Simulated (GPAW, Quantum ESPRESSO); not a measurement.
# S K-edge XANES of Na2S (Fm-3m), part 4 of 4

Do two independent programs agree on the S K edge of Na2S (Fm-3m)? The same cell and functional are run with XSpectra and with GPAW.

Quantum ESPRESSO 7.5 and GPAW 26.7.0; core-hole supercells, plane-wave PAW LDA.

So far. Step 12 (The field without a hole (GPAW)): The mesh shows a gap of 2.24 eV, so the hole is first treated in a charged cell, without the excited electron. Step 13 (Spectrum without a core hole, S atom 1 (GPAW)): Main maxima below 24 eV (height): 2.5 eV (0.98), 5.0 eV (2.13), 11.6 eV (1.67), 15.0 eV (1.28) and 18.6 eV (1.05). 

The database entry behind the starting cell differs from later determinations by our own check (about 0.15 % long), so it need not match the best structure at ambient conditions.

### Step 15. Spectrum with FCH, S atom 1 (GPAW)

Level of this step: X-ray absorption from dipole matrix elements to empty bands, plane-wave PAW LDA (GPAW).

The holes are 6.5 Å apart. The excited electron is left out and a uniform background balances the charge. After the field has converged, empty bands are computed with the density fixed and the dipole matrix elements are summed.

The input, xas.py:

```python
import numpy as np
from ase import Atoms
from ase.parallel import parprint, paropen
from gpaw import GPAW, PW, FermiDirac, Mixer, MixerDif, setup_paths
from gpaw.test import gen
setup_paths.insert(0, '.')
gen('S', name='fch1s', xcname='LDA', corehole=(1, 0, 1), write_xml=True)
from gpaw.mpi import world
world.barrier()

atoms = Atoms('S4Na8',
    cell=[[0, 0, 6.547],
     [6.547, 0, 0],
     [0, 6.547, 0]],
    scaled_positions=[[0, 0, 0],
     [0, 0.5, 0.5],
     [0.5, 0.5, 0],
     [0.5, 0, 0.5],
     [0.75, 0.75, 0.75],
     [0.75, 0.25, 0.25],
     [0.25, 0.25, 0.75],
     [0.25, 0.75, 0.25],
     [0.25, 0.25, 0.25],
     [0.25, 0.75, 0.75],
     [0.75, 0.75, 0.25],
     [0.75, 0.25, 0.75]],
    pbc=True)
atoms.calc = calc = GPAW(legacy_gpaw=True, mode=PW(500, force_complex_dtype=True), xc='LDA', setups={0: 'fch1s'},
    kpts={'size': (3, 3, 3), 'gamma': True}, occupations=FermiDirac(0.02),
    charge=0, mixer=Mixer(0.1, 5, 50), maxiter=150,
    convergence={'density': 0.0001, 'eigenstates': 1e-6}, txt='scf.txt')
energy = atoms.get_potential_energy() + calc.get_reference_energy()
ef = calc.get_fermi_level()
out = dict(energy=energy, fermi=ef, forces=atoms.get_forces().tolist())
parprint(f'all-electron energy {energy:.4f} eV, Fermi level {ef:.4f} eV')
ev = np.array([[calc.get_eigenvalues(k, s) for k in range(len(calc.get_ibz_k_points()))] for s in range(calc.get_number_of_spins())])
out['homo'], out['lumo'], out['counts'] = ev[ev < ef].max(), ev[ev > ef].min(), sorted(set((ev < ef).sum((0, 2)).tolist()))
out['filled'] = (ev[:, 0] < ef).sum(1).tolist()

from ase.units import Ha
from gpaw.xas import dipole_matrix_elements
nb = int(calc.get_number_of_electrons() / 2) + 169
top, nb = nb, nb + 8 + nb // 12
nscf = calc.fixed_density(kpts={'size': (4, 4, 4), 'gamma': True}, nbands=nb,
    convergence={'bands': top, 'eigenstates': 5e-3}, maxiter=60, txt='nscf.txt')
cell = atoms.cell.array
ops = [cell.T @ U.T @ np.linalg.inv(cell.T) for U in nscf.wfs.kd.symmetry.op_scc]
filled = [40]  # bands filled in the ground state, by spin
E = np.arange(-6, 34, 0.1)
fwhm = np.interp(E, [4, 25], [0.9, 3.5])
Y, X, zero, highest = 0, 0, 1e9, 1e9
for spin in range(nscf.get_number_of_spins()):
    wfs = nscf.wfs
    mine = wfs.bd.get_slice()  # this rank's bands
    A = dipole_matrix_elements(wfs.setups[0])
    eps = np.zeros((wfs.kd.nibzkpts, nb))
    d = np.zeros((3, A.shape[1], wfs.kd.nibzkpts, nb), complex)
    for kpt in wfs.kpt_u:
        if kpt.s == spin and 0 in kpt.P_ani:
            eps[kpt.k, mine] = kpt.eps_n * Ha
            d[:, :, kpt.k, mine] = (kpt.weight * wfs.nspins / 2) ** 0.5 * np.inner(A, kpt.P_ani[0])
    world.sum(eps)
    world.sum(d)
    T = np.einsum('amkn,bmkn->abkn', d, d.conj()).real
    T = sum(np.einsum('ai,ijkn,bj->abkn', R, T, R) for R in ops) / len(ops)
    empty = np.ones_like(eps, bool) & (np.arange(nb) >= filled[spin])
    zero, highest = min(zero, eps[empty].min()), min(highest, eps[:, top - 1].min())
    lines = [(eps, T, empty)] if spin == 0 else lines + [(eps, T, empty)]
for eps, T, empty in lines:
    f = np.einsum('aakn->akn', T).reshape(3, -1)
    x = eps.ravel() - zero
    w = np.interp(x, E, fwhm) / 2.35482
    g = np.exp(-0.5 * ((E[:, None] - x) / w) ** 2) / (w * (2 * np.pi) ** 0.5)
    Y = Y + (f * empty.ravel()) @ g.T
    X = X + (f * ~empty.ravel()) @ g.T
out.update(E=E.round(2).tolist(), xas=Y.tolist(), xes=X.tolist(), zero=zero, valid=highest - zero, nk=len(eps), nb=nb)
for i in range(0, len(E), 10):
    parprint(f'{E[i]:7.2f}', *(f'{v:10.3e}' for v in Y[:, i]))
import json
with paropen('out.json', 'w') as f:
    json.dump(out, f)
```

Started as:

```bash
$ OMP_NUM_THREADS=1 mpirun -n 4 gpaw python xas.py
```

Numbers of over 12 decimals in the logs are rounded to 6 here.

What it wrote:

```text
Input parameters:
  convergence: {density: 0.0001,
                eigenstates: 1e-06}
  kpts: {gamma: True,
         size: (3, 3, 3)}
  maxiter: 150
  mixer: {backend: pulay,
          beta: 0.1,
          method: separate,
          nmaxold: 5,
          weight: 50}
  mode: {ecut: 500.0,
         force_complex_dtype: True,
         name: pw}
  occupations: {fixmagmom: False,
                name: fermi-dirac,
                width: 0.02}
  setups: {0: fch1s}

Initialize ...

[... PAW data sets ...]

Reference energy: -76002.974262  # eV

Spin-paired calculation

[... convergence settings ...]
Symmetries present (total): 48
  [... symmetry matrices ...]

27 k-points: 3 x 3 x 3 Monkhorst-Pack grid
4 k-points in the irreducible part of the Brillouin zone
       k-points in crystal coordinates                weights
   0:     0.00000000    0.00000000    0.00000000          1/27
   1:     0.33333333    0.00000000    0.00000000          6/27
   2:     0.33333333    0.33333333    0.00000000         12/27
   3:     0.33333333    0.33333333    0.33333333          8/27

Wave functions: Plane wave expansion
  Cutoff energy: 500.000 eV
  Number of coefficients (min, max): 7100, 7151
  Pulay-stress correction: 0.000000 eV/Ang^3 (de/decut=0.000000)
  Using FFTW library
  Wavefunction extrapolation:
    Improved wavefunction reuse through dual PAW basis

Occupation numbers: Fermi-Dirac:
  width: 0.0200  # eV

Eigensolver
   Davidson(niter=2)

Densities:
  Coarse grid: 35*35*35 grid
  Fine grid: 70*70*70 grid
  Total Charge: 1.000000

Density mixing:
  Method: separate
  Backend: pulay
  Linear mixing parameter: 0.1
  old densities: 5
  Width of damping distribution: 1.1
  Damping of long wavelength oscillations: 50

[... Hamiltonian set-up ...]
Number of atoms: 12
Number of atomic orbitals: 72
Number of bands in calculation: 52
Number of valence electrons: 80
Bands to converge: occupied

... initialized

Initializing position-dependent things.

Density initialized from atomic densities
Creating initial wave functions:
  52 bands from LCAO basis set

              Na      Na
            Na      Na

         S
              NS      Na
            Na      Na

                 S
       S

Atomic positions and initial magnetic moments

Positions:
   0 S      0.000000    0.000000    0.000000    ( 0.0000,  0.0000,  0.0000)
   1 S      3.273500    3.273500    0.000000    ( 0.0000,  0.0000,  0.0000)
   2 S      3.273500    0.000000    3.273500    ( 0.0000,  0.0000,  0.0000)
   3 S      0.000000    3.273500    3.273500    ( 0.0000,  0.0000,  0.0000)
   4 Na     4.910250    4.910250    4.910250    ( 0.0000,  0.0000,  0.0000)
   5 Na     1.636750    1.636750    4.910250    ( 0.0000,  0.0000,  0.0000)
   6 Na     1.636750    4.910250    1.636750    ( 0.0000,  0.0000,  0.0000)
   7 Na     4.910250    1.636750    1.636750    ( 0.0000,  0.0000,  0.0000)
   8 Na     1.636750    1.636750    1.636750    ( 0.0000,  0.0000,  0.0000)
   9 Na     4.910250    4.910250    1.636750    ( 0.0000,  0.0000,  0.0000)
  10 Na     4.910250    1.636750    4.910250    ( 0.0000,  0.0000,  0.0000)
  11 Na     1.636750    4.910250    4.910250    ( 0.0000,  0.0000,  0.0000)

Unit cell:
           periodic     x           y           z      points  spacing
  1. axis:    yes    0.000000    0.000000    6.547000    35     0.1871
  2. axis:    yes    6.547000    0.000000    0.000000    35     0.1871
  3. axis:    yes    0.000000    6.547000    0.000000    35     0.1871

  Lengths:   6.547000   6.547000   6.547000
  Angles:   90.000000  90.000000  90.000000

Effective grid spacing dv^(1/3) = 0.1871

iter:   1   -60.433083
iter:   2   -59.546976   -1.56  -1.18
iter:   3   -57.964918   -1.69  -1.24
iter:   4   -57.871288   -2.74  -1.48
iter:   5   -57.822095   -2.85  -1.64
iter:   6   -57.817872   -3.61  -2.55
iter:   7   -57.816093c  -4.08  -2.76
iter:   8   -57.814742c  -4.96  -2.64
iter:   9   -57.814361c  -4.84  -2.81
iter:  10   -57.814186c  -5.13  -3.16
iter:  11   -57.814184c  -6.00c -3.59
iter:  12   -57.814183c  -6.80c -3.82
iter:  13   -57.814179c  -6.78c -4.02c

Converged after 13 iterations.

Dipole moment: (0.000000, 0.000000, -0.000000) |e|*Ang

Energy contributions relative to reference atoms: (reference = -76002.974262)

Kinetic:        +36.120301
Potential:      -48.260841
External:        +0.000000
XC:             -45.258168
Entropy (-ST):   -0.000000
Local:           -0.415472
SIC:             +0.000000
--------------------------
Free energy:    -57.814179
Extrapolated:   -57.814179

Showing only first 2 kpts
 Kpt  Band  Eigenvalues  Occupancy
  0    38      0.23067    2.00000
  0    39      0.23067    2.00000
  0    40      2.12513    0.00000
  0    41      3.70510    0.00000

  1    38      0.14451    2.00000
  1    39      0.14451    2.00000
  1    40      3.04247    0.00000
[...]
Fermi level: 0.78638

Gap: 1.881 eV
Transition (v -> c):
  (s=0, k=2, n=39, [0.33, 0.33, 0.00]) -> (s=0, k=0, n=40, [0.00, 0.00, 0.00])
Direct/indirect transitions are different
Direct gap: 1.894 eV
Transition at: (s=0, k=0, n=39, [0.00, 0.00, 0.00])

Forces in eV/Ang:
  0 S    -0.00000   -0.00000   -0.00000
  1 S     0.00000    0.00000   -0.00000
  2 S     0.00000   -0.00000    0.00000
  3 S    -0.00000    0.00000    0.00000
  4 Na   -0.26362   -0.26362   -0.26362
  5 Na    0.26362    0.26362   -0.26362
  6 Na    0.26362   -0.26362    0.26362
  7 Na   -0.26362    0.26362    0.26362
  8 Na    0.26362    0.26362    0.26362
  9 Na   -0.26362   -0.26362    0.26362
 10 Na   -0.26362    0.26362   -0.26362
 11 Na    0.26362   -0.26362   -0.26362
Scalar-relativistic atomic LDA calculation for S (Sulfur, Z=16)
Core hole in 1s state (1s occupation: 1.0)
450 radial gridpoints.
|------------------------------------------------|
|------------------------------------------------|
[... the atom generator's iteration count ...]

Energy contributions:
-------------------------
Kinetic:     +307.027779
XC:           -20.036781
Potential:   -593.463960
-------------------------
Total:       -306.472962

state      eigenvalue         ekin         rmax
-----------------------------------------------
1s^1.0 :   -94.587655   125.271961        0.063
2s^2.0 :    -9.346963    20.537295        0.374
2p^6.0 :    -7.528664    20.376522        0.303
3s^2.0 :    -1.141348     3.532854        1.290
3p^4.0 :    -0.722112     2.839097        1.384
-----------------------------------------------
(units: Bohr and Hartree)

Generating PAW setup
Kinetic energy of the core from tauc = 289.375410
Cutoffs:
rc(s)=1.840
rc(p)=1.850
rc(d)=1.700
rc(vbar)=1.720
rc(comp)=1.430
rc(nct)=1.850

Kinetic energy of the core states: 288.605682
Charge: 1.0
Core electrons: 9.0
Valence electrons: 6.0
Pseudo-core charge: 0.024693
Shape function alpha=4.890
Pseudo-electron charge 6.344591
state    eigenvalue         norm
--------------------------------
3s(2) :    -1.141348     1.235204
*s    :    -0.141348
3p(4) :    -0.722112     0.962372
*p    :     0.277888
*d    :     0.000000
--------------------------------

Diagonalizing with gridspacing h=0.050

state   all-electron     PAW
-------------------------------
3s:      -1.141348    -1.142157
3p:      -0.722112    -0.722797
*d:                   -0.153507
*f:                   -0.016109
-------------------------------
all-electron energy -76060.7884 eV, Fermi level 0.7864 eV
[...]
31.00  2.781e-06  2.781e-06  2.781e-06
  32.00  2.614e-06  2.614e-06  2.614e-06
  33.00  2.476e-06  2.476e-06  2.476e-06
```

Hardware: 4 MPI ranks of Arm Neoverse V1, shared host.

The S K spectrum, S atom 1, full core hole (charged cell) (energy from the lowest empty level; intensity scaled to a mean of 1 over the first 20 eV):

```csv
E (eV),intensity
-2.00,0.00
-1.25,0.00
-0.50,0.00
0.25,0.03
1.00,0.18
1.75,0.66
2.50,0.90
3.25,1.05
4.00,1.95
4.75,2.18
5.50,1.26
6.25,0.48
7.00,0.47
7.75,0.55
8.50,0.70
9.25,1.04
10.00,1.58
10.75,1.65
11.50,1.30
12.25,1.00
13.00,0.93
13.75,1.03
14.50,1.20
15.25,1.19
16.00,1.01
16.75,0.89
17.50,0.87
18.25,0.88
19.00,0.89
19.75,0.88
20.50,0.82
21.25,0.72
22.00,0.63
22.75,0.56
23.50,0.49
24.25,0.43
25.00,0.41
25.75,0.45
26.50,0.55
27.25,0.68
28.00,0.81
28.75,0.92
29.50,1.01
30.25,1.06
31.00,1.06
31.75,1.02
```

Main maxima below 24 eV (height): 2.3 eV (0.92), 4.6 eV (2.22), 10.5 eV (1.70) and 14.9 eV (1.23). 

The hole costs E(hole) − E(ground) = 2470.83 eV, and the lowest empty level of the hole cell on the spectrum's mesh lies at 2.12 eV, which puts the zero at 2472.95 eV. With the free-atom term of -16.82 eV for this edge, the photon energy is 2456.13 eV.

### Step 16. Excitation energy, S atom 1 (GPAW)

With the excited electron kept in the cell the system stays neutral, and the energy difference is an excitation energy by itself. In a small cell that electron takes up a good share of the lowest empty band, or all of one, which shifts the value from the true onset.

Changed against the first core-hole run: core hole to XCH, with the smearing that suits a partly filled band.

The input, scf.py:

```python
import numpy as np
from ase import Atoms
from ase.parallel import parprint, paropen
from gpaw import GPAW, PW, FermiDirac, Mixer, MixerDif, setup_paths
from gpaw.test import gen
setup_paths.insert(0, '.')
gen('S', name='fch1s', xcname='LDA', corehole=(1, 0, 1), write_xml=True)
from gpaw.mpi import world
world.barrier()

atoms = Atoms('S4Na8',
    cell=[[0, 0, 6.547],
     [6.547, 0, 0],
     [0, 6.547, 0]],
    scaled_positions=[[0, 0, 0],
     [0, 0.5, 0.5],
     [0.5, 0.5, 0],
     [0.5, 0, 0.5],
     [0.75, 0.75, 0.75],
     [0.75, 0.25, 0.25],
     [0.25, 0.25, 0.75],
     [0.25, 0.75, 0.25],
     [0.25, 0.25, 0.25],
     [0.25, 0.75, 0.75],
     [0.75, 0.75, 0.25],
     [0.75, 0.25, 0.75]],
    pbc=True)
atoms.calc = calc = GPAW(legacy_gpaw=True, mode=PW(500, force_complex_dtype=True), xc='LDA', setups={0: 'fch1s'},
    kpts={'size': (3, 3, 3), 'gamma': True}, occupations=FermiDirac(0.04),
    charge=-1, mixer=Mixer(0.1, 5, 50), maxiter=150,
    convergence={'density': 0.0001, 'eigenstates': 1e-6}, txt='scf.txt')
energy = atoms.get_potential_energy() + calc.get_reference_energy()
ef = calc.get_fermi_level()
out = dict(energy=energy, fermi=ef, forces=atoms.get_forces().tolist())
parprint(f'all-electron energy {energy:.4f} eV, Fermi level {ef:.4f} eV')
ev = np.array([[calc.get_eigenvalues(k, s) for k in range(len(calc.get_ibz_k_points()))] for s in range(calc.get_number_of_spins())])
out['homo'], out['lumo'], out['counts'] = ev[ev < ef].max(), ev[ev > ef].min(), sorted(set((ev < ef).sum((0, 2)).tolist()))
out['filled'] = (ev[:, 0] < ef).sum(1).tolist()
import json
with paropen('out.json', 'w') as f:
    json.dump(out, f)
```

Started as:

```bash
$ OMP_NUM_THREADS=1 mpirun -n 4 gpaw python scf.py
```

What it wrote:

```text
Input parameters:
  charge: -1
  convergence: {density: 0.0001,
                eigenstates: 1e-06}
  kpts: {gamma: True,
         size: (3, 3, 3)}
  maxiter: 150
  mixer: {backend: pulay,
          beta: 0.1,
          method: separate,
          nmaxold: 5,
          weight: 50}
  mode: {ecut: 500.0,
         force_complex_dtype: True,
         name: pw}
  occupations: {fixmagmom: False,
[...]
--------------------------------
3s(2) :    -1.141348     1.235204
*s    :    -0.141348
3p(4) :    -0.722112     0.962372
*p    :     0.277888
*d    :     0.000000
--------------------------------

Diagonalizing with gridspacing h=0.050

state   all-electron     PAW
-------------------------------
3s:      -1.141348    -1.142157
3p:      -0.722112    -0.722797
*d:                   -0.153507
*f:                   -0.016109
-------------------------------
all-electron energy -76057.6111 eV, Fermi level 3.5047 eV
[key lines of the parts left out:]
Converged after 14 iterations.
Dipole moment: (-0.000000, -0.000000, -0.000000) |e|*Ang
Free energy:    -54.651405
Fermi level: 3.50468
```

The total-energy difference is 2474.00 eV. With the free-atom term of -16.82 eV for this edge, the photon energy is 2457.18 eV.

### Step 17. The two programs side by side

The line shapes differ (Lorentzian half width 0.4 eV up to 4 eV, rising linearly to 1.75 eV at 25 eV (not a setting of the program: the run's 0.4 eV curve was folded afterwards with a further Lorentzian above 4 eV), against Gaussian full width 0.9 eV up to 4 eV, rising linearly to 3.5 eV at 25 eV), so both get a further Gaussian of 1.5 eV full width before they are compared; the Lorentzian tails remain.

```
E (eV)  XSpectra  GPAW
 -2.00      0.06  0.00
 -1.25      0.08  0.00
 -0.50      0.11  0.01
  0.25      0.19  0.08
  1.00      0.37  0.27
  1.75      0.65  0.59
  2.50      0.92  0.89
  3.25      1.23  1.25
  4.00      1.59  1.73
  4.75      1.63  1.82
  5.50      1.26  1.29
  6.25      0.87  0.71
  7.00      0.73  0.52
  7.75      0.76  0.58
  8.50      0.88  0.77
  9.25      1.09  1.09
 10.00      1.30  1.43
 10.75      1.35  1.51
 11.50      1.24  1.31
 12.25      1.10  1.08
 13.00      1.04  0.99
 13.75      1.06  1.05
 14.50      1.10  1.15
 15.25      1.07  1.14
 16.00      0.99  1.02
 16.75      0.93  0.92
 17.50      0.90  0.88
 18.25      0.88  0.88
 19.00      0.87  0.88
 19.75      0.85  0.87
 20.50      0.80  0.81
 21.25      0.74  0.72
 22.00      0.68  0.64
 22.75      0.64  0.56
 23.50      0.60  0.49
 24.25      0.57  0.44
 25.00      0.57  0.43
 25.75      0.60  0.47
 26.50      0.67  0.56
 27.25      0.75  0.68
 28.00      0.83  0.80
 28.75      0.89  0.91
 29.50      0.94  0.99
 30.25      0.97  1.04
 31.00      0.98  1.05
 31.75      0.96  1.01
```

|  | XSpectra | GPAW |
| --- | --- | --- |
| k mesh of the spectrum | 4×4×4 | 4×4×4 |
| cutoff (eV) | 844 | 500 |
| highest intensity below 16 eV after the common broadening, eV (height) | 4.4 (1.68) | 4.5 (1.87) |
| zero, corrected photon energy (eV) | 2456.6 | 2456.1 |
| core time, hole field and spectrum | 13 min | – |

### Step 18. With and without the hole

XSpectra's curves. Both curves are counted from their own zero, so only the shift of weight within the empty states shows.

| E (eV) | no hole | FCH |
| --- | --- | --- |
| -2.0 | 0.04 | 0.04 |
| -1.0 | 0.05 | 0.06 |
| 0.0 | 0.10 | 0.10 |
| 1.0 | 0.27 | 0.28 |
| 2.0 | 0.74 | 0.80 |
| 3.0 | 0.73 | 0.94 |
| 4.0 | 1.18 | 1.65 |
| 5.0 | 1.88 | 1.70 |
| 6.0 | 1.03 | 0.75 |
| 7.0 | 0.87 | 0.64 |
| 8.0 | 0.64 | 0.65 |
| 9.0 | 0.69 | 0.83 |
| 10.0 | 0.85 | 1.68 |
| 11.0 | 1.32 | 1.55 |
| 12.0 | 1.85 | 1.00 |
| 13.0 | 0.65 | 1.00 |
| 14.0 | 1.09 | 0.95 |
| 15.0 | 1.44 | 1.52 |
| 16.0 | 1.07 | 0.75 |
| 17.0 | 0.90 | 0.97 |
| 18.0 | 1.17 | 0.87 |
| 19.0 | 0.98 | 0.95 |
| 20.0 | 0.97 | 0.93 |
| 21.0 | 0.85 | 0.76 |
| 22.0 | 0.90 | 0.71 |
| 23.0 | 0.66 | 0.58 |
| 24.0 | 0.39 | 0.44 |
| 25.0 | 0.36 | 0.42 |
| 26.0 | 0.34 | 0.39 |
| 27.0 | 0.70 | 0.72 |
| 28.0 | 0.63 | 1.05 |
| 29.0 | 0.87 | 0.88 |
| 30.0 | 1.07 | 1.30 |
| 31.0 | 0.90 | 1.24 |
| 32.0 | 0.80 | 0.87 |

With each curve scaled to its own mean, the area from −2 to 6 eV with the hole is 5.9 against 5.5, and the centre of weight from −1 to 20 eV moves by -0.4 eV (first and strongest maxima below 20 eV: 2.6 eV (0.92), 5.0 eV (1.89), 11.7 eV (2.04) and 14.8 eV (1.56) without the hole, 4.7 eV (1.91), 10.2 eV (1.80) and 14.8 eV (1.57) with it); the shape changes all the same, by 28 % r.m.s.

### Step 19. Results

```yaml
absorber_and_edge: S K, atom 1 of the ground-state input (counted from 1)
surroundings: 8 Na at 2.83 Å (cubic, site symmetry m-3m)
highest_intensity_below_16_ev_xspectra_narrow_line: 4.7 eV above the zero, height 1.91
photon_energy_of_the_zero_with_the_added_terms: 2456.6 eV (raw 2473.4 eV; LDA puts this hole about 9 eV below PBE, itself good to a few eV)
```

The two programs agree closely: 11 % r.m.s. remains over the first 14 eV after a relative shift of 0.0 eV, and their photon-energy zeros differ by 0.5 eV. What differs may come from the PAW partial waves, meshes, cutoffs and line shapes. In XSpectra the S K edge of atom 1, with 8 Na at 2.83 Å (cubic, site symmetry m-3m), has its highest intensity of the first 16 eV at 4.7 eV above the zero, near 2461 eV in photon energy (LDA puts this hole about 9 eV below PBE, itself good to a few eV), 1.9 times the mean level of the first 20 eV (Lorentzian half width 0.4 eV). In XSpectra: With each curve scaled to its own mean, the area from −2 to 6 eV with the hole is 5.9 against 5.5, and the centre of weight from −1 to 20 eV moves by -0.4 eV (first and strongest maxima below 20 eV: 2.6 eV (0.92), 5.0 eV (1.89), 11.7 eV (2.04) and 14.8 eV (1.56) without the hole, 4.7 eV (1.91), 10.2 eV (1.80) and 14.8 eV (1.57) with it); the shape changes all the same, by 28 % r.m.s. In GPAW: With each curve scaled to its own mean, the area from −2 to 6 eV with the hole is 6.2 against 5.7, and the centre of weight from −1 to 20 eV moves by -0.3 eV (first and strongest maxima below 20 eV: 2.5 eV (0.98), 5.0 eV (2.13), 11.6 eV (1.67) and 15.0 eV (1.28) without the hole, 2.3 eV (0.92), 4.6 eV (2.22), 10.5 eV (1.70) and 14.9 eV (1.23) with it); the shape changes all the same, by 26 % r.m.s. In XSpectra the neutral-cell energy lies +1.1 eV from the charged-cell zero, a gap made of the charged-cell error and of where the added electron settles. In GPAW the neutral-cell energy lies +1.1 eV from the charged-cell zero, a gap made of the charged-cell error and of where the added electron settles. Lifetime broadening is put in by hand, and intensities beyond about 20 eV depend on it and on the partial waves; weight that the partial waves miss at high energy is lost. The structure is a published determination, not relaxed.

[Banner, clock and machine lines of the logs are left out without a mark of their own.]

[Logs are printed without paths, hosts, clocks, repeated set-up lines and the standing remarks that a program may print on its own settings, such as how far it seeks lower states.]

[Hosts, paths, dates, database ids (printed as entryN), source tags and the programs' standing remarks are cut or masked in the printed files.]

[Lists of maxima count a maximum above −3 eV only where it reaches 4 % of the highest in the window and stands out from its surroundings by 2 % of it (1.5 % where it reaches 55 %); shoulders and weaker maxima are passed over, and of the rest the first, up to two pre-edge ones and the few strongest are named.]
